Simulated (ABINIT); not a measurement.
Two runs on AlN (F-43m).

Symmetry: F-43m, No. 216, cubic system. Conventional cell: a = 4.368 Å, b = 4.368 Å, c = 4.368 Å, α = 90.00°, β = 90.00°, γ = 90.00°. Nearest to Al lie 4 N at 1.89 Å. Nearest to N lie 4 Al at 1.89 Å. Farther neighbours and most contacts between anions are not listed.

```xyz
2
Lattice="0.0000 2.1840 2.1840 2.1840 0.0000 2.1840 2.1840 2.1840 0.0000" Properties=species:S:1:pos:R:3 pbc="T T T"
Al    0.0000    0.0000    0.0000
N     3.2760    3.2760    3.2760
```

The cell and positions are those that the Materials Project relaxed with its own functionals (PBE, PBE+U or r2SCAN), kept fixed. This is not the form that AlN usually takes at ambient conditions.

The first (ABINIT, G0W0 on PBE, norm-conserving files, 6×6×6 mesh, 29 bands, screening to 130.6 eV, Godby-Needs plasmon pole) moved the gap on the mesh from 3.32 eV to 4.28 eV.

Question: What gap does the second give (ABINIT, evGW0 on PBE, norm-conserving files, 6×6×6 mesh, 29 bands, screening to 130.6 eV, Godby-Needs plasmon pole, carried to self-consistency)?

4.48 eV, that is +0.20 eV from the first. Updating the levels in G widens the gap a little.

Wall times in the study that this comes from, which may hold more runs than are used here (ABINIT, PBE, AlN, 2 atoms, cutoff 36 Ha), all on 4 MPI ranks of Arm Neoverse N1, shared host:

| run | k-mesh | bands | screening cutoff | frequencies | runs | wall time |
| --- | --- | --- | --- | --- | --- | --- |
| SCF | 8×8×8 | – | – | – | 1 | 6.4 s |
| states at fixed density | 6×6×6 | 33 | – | – | 1 | 6.4 s |
| screening | 6×6×6 | 29 | 4.8 Ha | plasmon pole | 1 | 19 s |
| G0W0 self-energy | 6×6×6 | 29 | 4.8 Ha | plasmon pole | 1 | 4.4 s |
| evGW0 self-energy, one cycle | 6×6×6 | 29 | 4.8 Ha | plasmon pole | 2 | 90 s each |

Each time is that of one step. Some steps read the files of earlier runs, which need not all be listed here.

[Paths, hosts, dates, memory and timing lines, banners, echoed tables and standing remarks are left out of the program output.]

[Logs are printed without paths, hosts, clocks, repeated set-up lines and the standing remarks that a program may print on its own settings, such as how far it seeks lower states.]

[Runs of the session that timed out or met a known fault of the program may be left out.]

[Hosts, paths, dates, database ids (printed as entryN), source tags and the programs' standing remarks are cut or masked in the printed files.]

[G0W0 gaps are taken among the corrected bands and points alone; a level outside them can change the order at an edge.]

[Where the unnamed code stands beside ABINIT at settings called matched, ABINIT's density can come from a denser mesh and the files from another edition; pairs whose starting gaps differed by over 0.03 eV were left out, so agreement reads better than it is.]
